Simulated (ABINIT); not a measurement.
# K2PdC2 (P-3m1): a self-consistent loop beyond G0W0, cycle by cycle

How far does self-consistency move the gap of K2PdC2 (P-3m1)?

Method: PBEsol and many-body steps on it, plane waves, in ABINIT 10.8.3.

In doubt: a PseudoDojo file used here is known to give poor structures and forces, which bears on pressures, cells, forces and phonons.

## 1. The starting structure

The structure is trigonal, space group P-3m1 (No. 164). Conventional cell: a = 5.118 Å, b = 5.118 Å, c = 5.258 Å, α = 90.00°, β = 90.00°, γ = 120.00°. K has 6 C at 3.00 to 3.45 Å and 3 Pd at 3.30 Å nearest. Nearest to Pd lie 4 C at 2.00 to 3.26 Å and 6 K at 3.30 Å. Nearest to C lie 1 C at 1.26 Å and 2 Pd at 2.00 to 3.26 Å and 6 K at 3.00 to 3.45 Å. Farther neighbours are not listed.

The cell and positions are those that the Materials Project relaxed with its own functionals (PBE, PBE+U or r2SCAN), kept fixed.

## 2. Empty states on the mesh, 3×3×2 mesh, 111 bands

This step: ABINIT 10.8.3; DFT, PBEsol, plane waves, norm-conserving pseudopotentials.

The sums over transitions need many empty states on a uniform mesh; this step solves for them.

File run.abi:

```
acell 3*1.0 Angstrom
rprim 
  5.118184061448 -0.000000000011 0.000000000000
  -2.559092030714 4.432477418464 0.000000000000
  0.000000000000 0.000000000000 5.258137180000
ntypat 3
znucl 19 46 6
natom 5
typat 1 1 2 3 3
xred 
  0.666666666667 0.333333333333 0.720198210000
  0.333333333333 0.666666666667 0.279801790000
  0.000000000000 0.000000000000 0.000000000000
  0.000000000000 0.000000000000 0.620196780000
  0.000000000000 0.000000000000 0.379803220000
pp_dirpath "pseudos"
pseudos "K.upf, Pd.upf, C.upf"
ecut 37
ngkpt 3 3 2
nshiftk 1
shiftk 0 0 0
kptopt 1
chksymbreak 0
iscf -2
irdden 1
istwfk *1
nband 111
nbdbuf 10
tolwfr 1e-09
nstep 60
prtvol 0
indata_prefix "in"
outdata_prefix "out"
tmpdata_prefix "tmp"
```

Launch:

```sh
> OMP_NUM_THREADS=1 mpirun -n 4 abinit run.abi > log
```

Numbers of over 12 decimals in the logs are rounded to 6 here.

The log of the run:

```text
.Version 10.8.3 of ABINIT. v10.8.2 released Aug 2026.

 Symmetries : space group P-3 m 1 (#164); Bravais hP (primitive hexag.)
[... echo of the input left out ...]
== DATASET  1 ==================================================================
-   mpi_nproc: 4, omp_nthreads: 1 (-1 if OMP is not activated)

--- !DatasetInfo
iteration_state: {dtset: 1, }
dimensions: {natom: 5, nkpt: 6, mband: 111, nsppol: 1, nspinor: 1, nspden: 1, mpw: 8704, }
cutoff_energies: {ecut:  37.0, pawecutdg:  -1.0, }
[...]
1.35616    1.36257    1.39927    1.40532    1.41258    1.41583    1.41583    1.45300
   1.45300    1.46470    1.51092    1.51092    1.52884    1.52884    1.53542    1.53542
   1.55439    1.59610    1.61894    1.61928    1.63818    1.63870    1.64821
 prteigrs : prtvol=0 or 1, do not print more k-points.

== END DATASET(S) ==============================================================
================================================================================

 -outvars: echo values of variables after computation  --------
            nband         111
             nkpt           6
          spgroup         164
 [... the other variables as echoed above ...]

 Calculation completed.
```

Elapsed: 62 s, on 4 MPI ranks of Arm Neoverse V1, shared host; peak memory 0.42 GiB; 4.1 min of CPU time.

Numbers from this step:

```
gap                                                           : 1.694 eV
k of the valence top                                          : 0, 0, 0.5
k of the conduction bottom                                    : 0.3333, 0, 0.5
least direct gap                                              : 1.714 eV
k points computed                                             : 6
lowest point of the top converged band, above the valence top : 37.57 eV
```

On this mesh the gap is 1.694 eV.

The density comes from a self-consistent run that is not shown.

## 3. Screening, 3×3×2 mesh, 101 bands, screening to 106.1 eV

The RPA dielectric matrix is built and inverted for each q.

This step: RPA screening on PBEsol, plane waves, norm-conserving pseudopotentials.

run.abi: that of step 2 with these lines changed.

```diff
@@ -23,10 +23,11 @@
 chksymbreak 0
-iscf -2
-irdden 1
 istwfk *1
-nband 111
-nbdbuf 10
-tolwfr 1e-09
-nstep 60
-prtvol 0
+occopt 1
+irdwfk 1
+optdriver 3
+nband 101
+ecuteps 3.9
+inclvkb 2
+awtr 1
+symchi 1
 indata_prefix "in"
```

The log of the run:

```text
.Version 10.8.3 of ABINIT. v10.8.2 released Aug 2026.

 Symmetries : space group P-3 m 1 (#164); Bravais hP (primitive hexag.)
[... echo of the input left out ...]
== DATASET  1 ==================================================================
-   mpi_nproc: 4, omp_nthreads: 1 (-1 if OMP is not activated)

--- !DatasetInfo
iteration_state: {dtset: 1, }
dimensions: {natom: 5, nkpt: 6, mband: 101, nsppol: 1, nspinor: 1, nspden: 1, mpw: 8704, }
cutoff_energies: {ecut:  37.0, pawecutdg:  -1.0, }
electrons: {nelect:   4.40000000E+01, charge:   0.00000000E+00, occopt:   1.00000000E+00, tsmear:   1.00000000E-02, }

 SCREENING: Calculation of the susceptibility and dielectric matrices

 Based on a program developped by R.W. Godby, V. Olevano, G. Onida, and L. Reining.
 Incorporated in ABINIT by V. Olevano, G.-M. Rignanese, and M. Torrent.
.Using double precision arithmetic ; gwpc =  8

[... cell and pseudopotentials left out ...]
--------------------------------------------------------------------------------

 ==== K-mesh for the wavefunctions ====
 Number of points in the irreducible wedge :     6
[... list of points left out ...]
 Together with 12 symmetry operations and time-reversal symmetry
 yields    18 points in the full Brillouin Zone.

 ==== Q-mesh for the screening function ====
 Number of points in the irreducible wedge :     6
[... list of points left out ...]
 Together with 12 symmetry operations and time-reversal symmetry
 yields    18 points in the full Brillouin Zone.

 setmesh: FFT mesh size selected  =    32x   32x   36
          total number of points  =        36864

 vcoul_init : cutoff-mode = AUXILIARY_FUNCTION
 q-points for optical limit:   1
     1)      0.000010    0.000020    0.000030

- screening: taking advantage of time-reversal symmetry
- Maximum band index for partially occupied states nbvw = 22
- Remaining bands to be divided among processors   nbcw = 79
- Number of bands treated by each node ~19

 Number of electrons calculated from density =   44.0000; Expected =   44.0000
 average of density, n =  0.054659
 r_s =    1.6346
 omega_plasma =   22.5521 [eV]

 calculating chi0 at frequencies [eV] :
  1    0.000000E+00    0.000000E+00
  2    0.000000E+00    2.255207E+01

--------------------------------------------------------------------------------
  q-point number  1        q = ( 0.000000, 0.000000, 0.000000) [r.l.u.]
--------------------------------------------------------------------------------
[... chi0 elements left out ...]
 For q-point:  0.000010 0.000020 0.000030
  dielectric constant =  10.5200
  dielectric constant without local fields =  12.5502

  Average fulfillment of the sum rule on Im[epsilon] for q-point    1 :     47.90  [%]
[... wings left out ...]
  q-point number  2        q = ( 0.333333, 0.000000, 0.000000) [r.l.u.]
--------------------------------------------------------------------------------
[... chi0 elements left out ...]
  Average fulfillment of the sum rule on Im[epsilon] for q-point    2 :     56.07  [%]

 [... 4 further q-points ...]
```

The job ended after 44 s (4 MPI ranks; peak memory 1.2 GiB; 2.9 min of CPU time).

Numbers from this step:

| Property | Result |
| --- | --- |
| ε∞ with local fields, on this mesh, along the program's q direction | 10.52 |
| the same without local fields | 12.55 |
| plasma frequency | 22.55 eV |
| plane waves in the screening matrix | 315 |

Local fields lower ε∞ by 16 %. On a Γ-centred mesh this coarse the value itself is usually too large, while a short band sum pulls it down.

## 4. G0W0

The self-energy is evaluated for the states that the input lists, and the levels follow from it, in one-shot runs by the linearised quasiparticle equation.

This step: G0W0 on PBEsol, plane waves, norm-conserving pseudopotentials.

run.abi: that of step 3 with these lines changed.

```diff
@@ -26,8 +26,19 @@
 irdwfk 1
-optdriver 3
+optdriver 4
 nband 101
+gwcalctyp 0
+ecutsigx 37
+symsigma 1
+nkptgw 3
+kptgw 
+  0.0000000000 0.0000000000 0.5000000000
+  0.3333333333 0.0000000000 0.5000000000
+  0.0000000000 0.0000000000 0.0000000000
+bdgw 
+  21 24
+  21 24
+  21 24
 ecuteps 3.9
-inclvkb 2
-awtr 1
-symchi 1
+irdscr 1
+ppmodel 1
 indata_prefix "in"
```

The log of the run:

```text
.Version 10.8.3 of ABINIT. v10.8.2 released Aug 2026.

 Symmetries : space group P-3 m 1 (#164); Bravais hP (primitive hexag.)
[... echo of the input left out ...]
== DATASET  1 ==================================================================
-   mpi_nproc: 4, omp_nthreads: 1 (-1 if OMP is not activated)

--- !DatasetInfo
iteration_state: {dtset: 1, }
dimensions: {natom: 5, nkpt: 6, mband: 101, nsppol: 1, nspinor: 1, nspden: 1, mpw: 8704, }
cutoff_energies: {ecut:  37.0, pawecutdg:  -1.0, }
electrons: {nelect:   4.40000000E+01, charge:   0.00000000E+00, occopt:   1.00000000E+00, tsmear:   1.00000000E-02, }

 SIGMA: Calculation of the GW corrections

 Based on a program developped by R.W. Godby, V. Olevano, G. Onida, and L. Reining.
 Incorporated in ABINIT by V. Olevano, G.-M. Rignanese, and M. Torrent.
.Using double precision arithmetic ; gwpc =  8

[... cell and pseudopotentials left out ...]
--------------------------------------------------------------------------------

 ==== K-mesh for the wavefunctions ====
 Number of points in the irreducible wedge :     6
[... list of points left out ...]
 Together with 12 symmetry operations and time-reversal symmetry
 yields    18 points in the full Brillouin Zone.

 ==== Q-mesh for screening function ====
 Number of points in the irreducible wedge :     6
[... list of points left out ...]
 Together with 12 symmetry operations and time-reversal symmetry
 yields    18 points in the full Brillouin Zone.

 vcoul_init : cutoff-mode = AUXILIARY_FUNCTION
 q-points for optical limit:   1
     1)      0.000010    0.000020    0.000030
 setmesh: FFT mesh size selected  =    45x   45x   60
          total number of points  =       121500

 Number of electrons calculated from density =   44.0000; Expected =   44.0000
 average of density, n =  0.054659
 r_s =    1.6346
 omega_plasma =   22.5521 [eV]

 === KS Band Gaps ===
  >>>> For spin  1
   Minimum direct gap =   1.7136 [eV], located at k-point      :   0.3333  0.0000  0.5000
   Fundamental gap    =   1.6937 [eV], Top of valence bands at :   0.0000  0.0000  0.5000
                                       Bottom of conduction at :   0.3333  0.0000  0.5000
 SIGMA fundamental parameters:
 PLASMON POLE MODEL  1
 number of plane-waves for SigmaX                 8613
 number of plane-waves for SigmaC and W            315
 number of plane-waves for wavefunctions          8613
 number of bands                                   101
 number of independent spin polarizations            1
 number of spinorial components                      1
 number of k-points in IBZ                           6
 number of q-points in IBZ                           6
 number of symmetry operations                      12
 number of k-points in BZ                           18
 number of q-points in BZ                           18
 number of frequencies for dSigma/dE                 9
 frequency step for dSigma/dE [eV]                0.25
 number of omega for Sigma on real axis              0
 max omega for Sigma on real axis  [eV]           0.00
 zcut for avoiding poles [eV]                     0.10

 EPSILON^-1 parameters (SCR file):
 dimension of the eps^-1 matrix on file            315
 dimension of the eps^-1 matrix used               315
 number of plane-waves for wavefunctions          8613
 number of bands                                   101
 number of q-points in IBZ                           6
 number of frequencies                               2
 number of real frequencies                          1
 number of imag frequencies                          1

 matrix elements of self-energy operator (all in [eV])

 Perturbative Calculation

--- !SelfEnergy_ee
iteration_state: {dtset: 1, }
kpoint     : [   0.000,    0.000,    0.500, ]
spin       : 1
KS_gap     :    2.660
QP_gap     :    3.821
Delta_QP_KS:    1.161
data: !SigmaeeData |
     Band     E0 <VxcDFT>   SigX SigC(E0)      Z dSigC/dE  Sig(E)    E-E0       E
       21   3.223 -20.018 -24.052   4.022   0.755  -0.325 -20.027  -0.009   3.214
       22   3.223 -20.018 -24.052   4.022   0.755  -0.325 -20.027  -0.009   3.214
       23   5.883 -10.705  -6.226  -3.035   0.797  -0.254  -9.554   1.152   7.035
       24   5.883 -10.705  -6.226  -3.035   0.797  -0.254  -9.554   1.152   7.035

--- !SelfEnergy_ee
iteration_state: {dtset: 1, }
kpoint     : [   0.333,    0.000,    0.500, ]
spin       : 1
KS_gap     :    1.714
QP_gap     :    2.460
Delta_QP_KS:    0.747
data: !SigmaeeData |
     Band     E0 <VxcDFT>   SigX SigC(E0)      Z dSigC/dE  Sig(E)    E-E0       E
       21   3.181 -20.033 -24.124   4.062   0.755  -0.325 -20.055  -0.022   3.159
       22   3.204 -19.892 -23.909   3.996   0.755  -0.325 -19.908  -0.016   3.187
[...]
--- !SelfEnergy_ee
iteration_state: {dtset: 1, }
kpoint     : [   0.000,    0.000,    0.000, ]
spin       : 1
KS_gap     :    5.247
QP_gap     :    6.077
Delta_QP_KS:    0.830
data: !SigmaeeData |
     Band     E0 <VxcDFT>   SigX SigC(E0)      Z dSigC/dE  Sig(E)    E-E0       E
[...]
22   2.088 -21.547 -27.218   5.460   0.732  -0.366 -21.701  -0.154   1.934
       23   7.336 -10.962  -7.114  -3.010   0.807  -0.239 -10.286   0.676   8.011
       24   7.675  -7.427  -3.056  -3.515   0.822  -0.217  -6.724   0.703   8.378

== END DATASET(S) ==============================================================
================================================================================

 -outvars: echo values of variables after computation  --------
           etotal      0.0000000000E+00
            nband         101
             nkpt           6
          spgroup         164
 [... the other variables as echoed above ...]

 Calculation completed.
```

It took 17 s on 4 MPI ranks; peak memory 0.98 GiB; 69 s of CPU time.

This step gave:

| Quantity | Value |
| --- | --- |
| G0W0 gap on the points computed | 2.434 eV |
| starting gap on the mesh | 1.694 eV |
| k of the valence top | 0, 0, 0.5 |
| k of the conduction bottom | 0.3333, 0, 0.5 |
| Z at the valence top | 0.755 |
| Z at the conduction bottom | 0.804 |
| least direct G0W0 gap on the computed points | 2.461 eV |

The gap on the mesh goes from 1.69 eV to 2.43 eV, a correction of +0.74 eV.

## 5. evGW0, cycle 1

This step: evGW0 on PBEsol, plane waves, norm-conserving pseudopotentials.

run.abi: that of step 4 with these lines changed.

```diff
@@ -28,14 +28,20 @@
 nband 101
-gwcalctyp 0
+gwcalctyp 10
 ecutsigx 37
 symsigma 1
-nkptgw 3
+nkptgw 6
 kptgw 
+  0.0000000000 0.0000000000 0.0000000000
+  0.3333333333 0.0000000000 0.0000000000
+  0.3333333333 0.3333333333 0.0000000000
   0.0000000000 0.0000000000 0.5000000000
   0.3333333333 0.0000000000 0.5000000000
-  0.0000000000 0.0000000000 0.0000000000
+  0.3333333333 0.3333333333 0.5000000000
 bdgw 
-  21 24
-  21 24
-  21 24
+  14 26
+  14 26
+  14 26
+  14 26
+  14 26
+  14 26
 ecuteps 3.9
```

The log of the run:

```text
.Version 10.8.3 of ABINIT. v10.8.2 released Aug 2026.

 Symmetries : space group P-3 m 1 (#164); Bravais hP (primitive hexag.)
[... echo of the input left out ...]
== DATASET  1 ==================================================================
-   mpi_nproc: 4, omp_nthreads: 1 (-1 if OMP is not activated)

--- !DatasetInfo
iteration_state: {dtset: 1, }
dimensions: {natom: 5, nkpt: 6, mband: 101, nsppol: 1, nspinor: 1, nspden: 1, mpw: 8704, }
cutoff_energies: {ecut:  37.0, pawecutdg:  -1.0, }
electrons: {nelect:   4.40000000E+01, charge:   0.00000000E+00, occopt:   1.00000000E+00, tsmear:   1.00000000E-02, }

 SIGMA: Calculation of the GW corrections

 Based on a program developped by R.W. Godby, V. Olevano, G. Onida, and L. Reining.
 Incorporated in ABINIT by V. Olevano, G.-M. Rignanese, and M. Torrent.
.Using double precision arithmetic ; gwpc =  8

[... cell and pseudopotentials left out ...]
--------------------------------------------------------------------------------

 ==== K-mesh for the wavefunctions ====
 Number of points in the irreducible wedge :     6
[... list of points left out ...]
 Together with 12 symmetry operations and time-reversal symmetry
 yields    18 points in the full Brillouin Zone.

 ==== Q-mesh for screening function ====
 Number of points in the irreducible wedge :     6
[... list of points left out ...]
 Together with 12 symmetry operations and time-reversal symmetry
 yields    18 points in the full Brillouin Zone.

 vcoul_init : cutoff-mode = AUXILIARY_FUNCTION
 q-points for optical limit:   1
     1)      0.000010    0.000020    0.000030
 setmesh: FFT mesh size selected  =    45x   45x   60
          total number of points  =       121500

 Number of electrons calculated from density =   44.0000; Expected =   44.0000
[...]
KS_gap     :    1.714
QP_gap     :    2.460
Delta_QP_KS:    0.747
data: !SigmaeeData |
     Band     E_DFT   <VxcDFT>   E(N-1)  <Hhartree>   SigX  SigC[E(N-1)]    Z     dSigC/dE  Sig[E(N)]  DeltaE  E(N)_pert E(N)_diago
[...]
--- !SelfEnergy_ee
iteration_state: {dtset: 1, }
kpoint     : [   0.333,    0.333,    0.500, ]
spin       : 1
KS_gap     :    1.992
QP_gap     :    2.742
Delta_QP_KS:    0.750
data: !SigmaeeData |
     Band     E_DFT   <VxcDFT>   E(N-1)  <Hhartree>   SigX  SigC[E(N-1)]    Z     dSigC/dE  Sig[E(N)]  DeltaE  E(N)_pert E(N)_diago
[...]
25     8.115    -8.652     8.115    16.767    -4.024    -3.597     0.816    -0.225    -7.811     0.841     8.956     9.146
       26     8.115    -8.652     8.115    16.767    -4.024    -3.597     0.816    -0.225    -7.811     0.841     8.956     9.146

 New Fermi energy :        1.660647E-01 Ha ,    4.518851E+00 eV

 === QP Band Gaps ===
  >>>> For spin  1
   Minimum direct gap =   2.6441 [eV], located at k-point      :   0.3333  0.0000  0.5000
   Fundamental gap    =   2.6149 [eV], Top of valence bands at :   0.0000  0.0000  0.5000
                                       Bottom of conduction at :   0.3333  0.0000  0.5000

 writing QP data on file : out_QPS

 Convergence of QP corrections
 >>>>> For spin  1 <<<<<
.  kptgw no:  1; Maximum DeltaE = (   0.000   0.000) for band index: 13
.  kptgw no:  2; Maximum DeltaE = (   1.430   0.000) for band index: 13
.  kptgw no:  3; Maximum DeltaE = (   1.140  -0.000) for band index: 13
.  kptgw no:  4; Maximum DeltaE = (   0.545  -0.000) for band index: 11
.  kptgw no:  5; Maximum DeltaE = (   0.911  -0.001) for band index: 13
.  kptgw no:  6; Maximum DeltaE = (   0.549   0.000) for band index: 12

== END DATASET(S) ==============================================================
================================================================================

 -outvars: echo values of variables after computation  --------
           etotal      0.0000000000E+00
            nband         101
             nkpt           6
          spgroup         164
 [... the other variables as echoed above ...]

 Calculation completed.
```

Elapsed: 1.7 min, on 4 MPI ranks; peak memory 1.7 GiB; 6.8 min of CPU time.

Numbers from this step:

- quasiparticle gap on the mesh: 2.615 eV
- gap of the density functional on the mesh: 1.694 eV
- k of the valence top: 0, 0, 0.5
- k of the conduction bottom: 0.3333, 0, 0.5
- Z at the valence top: 0.755
- Z at the conduction bottom: 0.804
- least direct quasiparticle gap on the computed points: 2.644 eV

Against G0W0 in ABINIT (3×3×2 mesh, 101 bands, screening to 106.1 eV, Godby-Needs plasmon pole), the gap moves by +0.181 eV. This first cycle still uses the starting levels; it takes the full correction, at all points of the mesh, and its linearised value is 2.434 eV.

## 6. evGW0, cycle 2

The corrected levels of the last cycle go back in.

run.abi: that of step 5 with these lines changed.

```diff
@@ -49,2 +49,3 @@
 ppmodel 1
+irdqps 1
 indata_prefix "in"
```

The log of the run:

```text
.Version 10.8.3 of ABINIT. v10.8.2 released Aug 2026.

 Symmetries : space group P-3 m 1 (#164); Bravais hP (primitive hexag.)
[... echo of the input left out ...]
== DATASET  1 ==================================================================
-   mpi_nproc: 4, omp_nthreads: 1 (-1 if OMP is not activated)

--- !DatasetInfo
iteration_state: {dtset: 1, }
dimensions: {natom: 5, nkpt: 6, mband: 101, nsppol: 1, nspinor: 1, nspden: 1, mpw: 8704, }
cutoff_energies: {ecut:  37.0, pawecutdg:  -1.0, }
[...]
.  kptgw no:  4; Maximum DeltaE = (  -0.040  -0.000) for band index: 10
.  kptgw no:  5; Maximum DeltaE = (  -0.124  -0.001) for band index: 13
.  kptgw no:  6; Maximum DeltaE = (  -0.163  -0.001) for band index: 13

== END DATASET(S) ==============================================================
================================================================================

 -outvars: echo values of variables after computation  --------
           etotal      0.0000000000E+00
            nband         101
             nkpt           6
          spgroup         164
 [... the other variables as echoed above ...]

 Calculation completed.
```

Run time: 1.7 min. Hardware: 4 MPI ranks; peak memory 1.7 GiB; 6.8 min of CPU time.

Numbers from this step:

```yaml
quasiparticle_gap_on_the_mesh: 2.525 eV
gap_of_the_density_functional_on_the_mesh: 1.694 eV
k_of_the_valence_top: 0, 0, 0.5
k_of_the_conduction_bottom: 0.3333, 0, 0.5
least_direct_quasiparticle_gap_on_the_computed_points: 2.553 eV
```

Against the cycle before, the gap moves by −0.090 eV.

(Part 1 of 3 ends here.)

[Paths, hosts, dates, memory and timing lines, banners, echoed tables and standing remarks are left out of the program output.]

[Logs are printed without paths, hosts, clocks, repeated set-up lines and the standing remarks that a program may print on its own settings, such as how far it seeks lower states.]

[Runs of the session that timed out or met a known fault of the program may be left out.]

[Hosts, paths, dates, database ids (printed as entryN), source tags and the programs' standing remarks are cut or masked in the printed files.]

[G0W0 gaps are taken among the corrected bands and points alone; a level outside them can change the order at an edge.]

[Where the unnamed code stands beside ABINIT at settings called matched, ABINIT's density can come from a denser mesh and the files from another edition; pairs whose starting gaps differed by over 0.03 eV were left out, so agreement reads better than it is.]
